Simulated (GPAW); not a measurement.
# A resonance of the Ti K edge of BaTiO3 (Pm-3m) against bond length

The cell was scaled uniformly, with the atoms at fixed fractional places, and the Ti K spectrum of atom 2 (6 O at 2.00 Å (octahedral, site symmetry m-3m) at V × 1) was computed each time (GPAW, LDA, full core hole (charged cell), 10-atom cell with 5.7 Å between holes, 5×5×5 k points, dipole transitions, Gaussian full width 0.94 eV up to 4 eV, rising linearly to 3.5 eV at 25 eV). One of the maxima over 12 eV that can be followed through the series is drawn at random; its energy counts from each run's own zero, the lowest empty level, and is refined by a parabola through three grid points.

| volume | nearest distance R (Å) | maximum (eV) |
| --- | --- | --- |
| V × 0.97 | 1.983 | 14.79 |
| V × 1 | 2.003 | 14.59 |
| V × 1.03 | 2.023 | ? |
| V × 1.09 | 2.061 | 14.07 |

A scattering resonance should follow E = a + b/R². Fit this to the given rows and predict the maximum at V × 1.03.

With x = 1/R²: 0.25430, 0.24925 and 0.23542 Å⁻², mean 0.24632; the mean of E is 14.483 eV. Σ(x − x̄)(E − Ē) = 0.007265 and Σ(x − x̄)² = 0.0001911, so b = 38.0 eV Å² and a = 14.483 − 38.0 × 0.24632 = 5.12 eV. The line passes the given rows within 0.00 eV. At R = 2.023 Å, x = 0.24435 and E = 14.41 eV. The run gives 14.40 eV: the interpolation misses by +0.01 eV, against a total move of 0.72 eV over the series. The offset a shouldn't be read as the rule's energy origin: the zero itself moves with volume. Over so small a range of R any smooth trend fits this form. Quadrupole 1s→3d transitions, which feed the pre-edge, are not in the dipole spectrum. The holes are only 5.7 Å apart, so the shape is probably not converged with cell size; no larger cell was run here.

Measured cost of this study's runs, whether or not they are used above (GPAW, LDA, BaTiO3, cutoff 500 eV), all on 2 MPI ranks of Arm Neoverse N1, shared host:

| run | atoms | k-mesh | spectrum's k-mesh | empty bands | core hole | wall time |
| --- | --- | --- | --- | --- | --- | --- |
| SCF | 5 | 6×6×6 | – | – | – | 24 s |
| core-level spectrum | 10 | 5×5×5 | 5×5×5 | 90 | FCH | 2.5 min |
| core-level spectrum | 10 | 5×5×5 | 5×5×5 | 87 | FCH | 2.4 min |
| core-level spectrum | 10 | 5×5×5 | 5×5×5 | 92 | FCH | 2.6 min |
| core-level spectrum | 10 | 5×5×5 | 5×5×5 | 96 | FCH | 2.3 min |

[Hosts, paths, dates, database ids (printed as entryN), source tags and the programs' standing remarks are cut or masked in the printed files.]

[Lists of maxima count a maximum above −3 eV only where it reaches 4 % of the highest in the window and stands out from its surroundings by 2 % of it (1.5 % where it reaches 55 %); shoulders and weaker maxima are passed over, and of the rest the first, up to two pre-edge ones and the few strongest are named.]
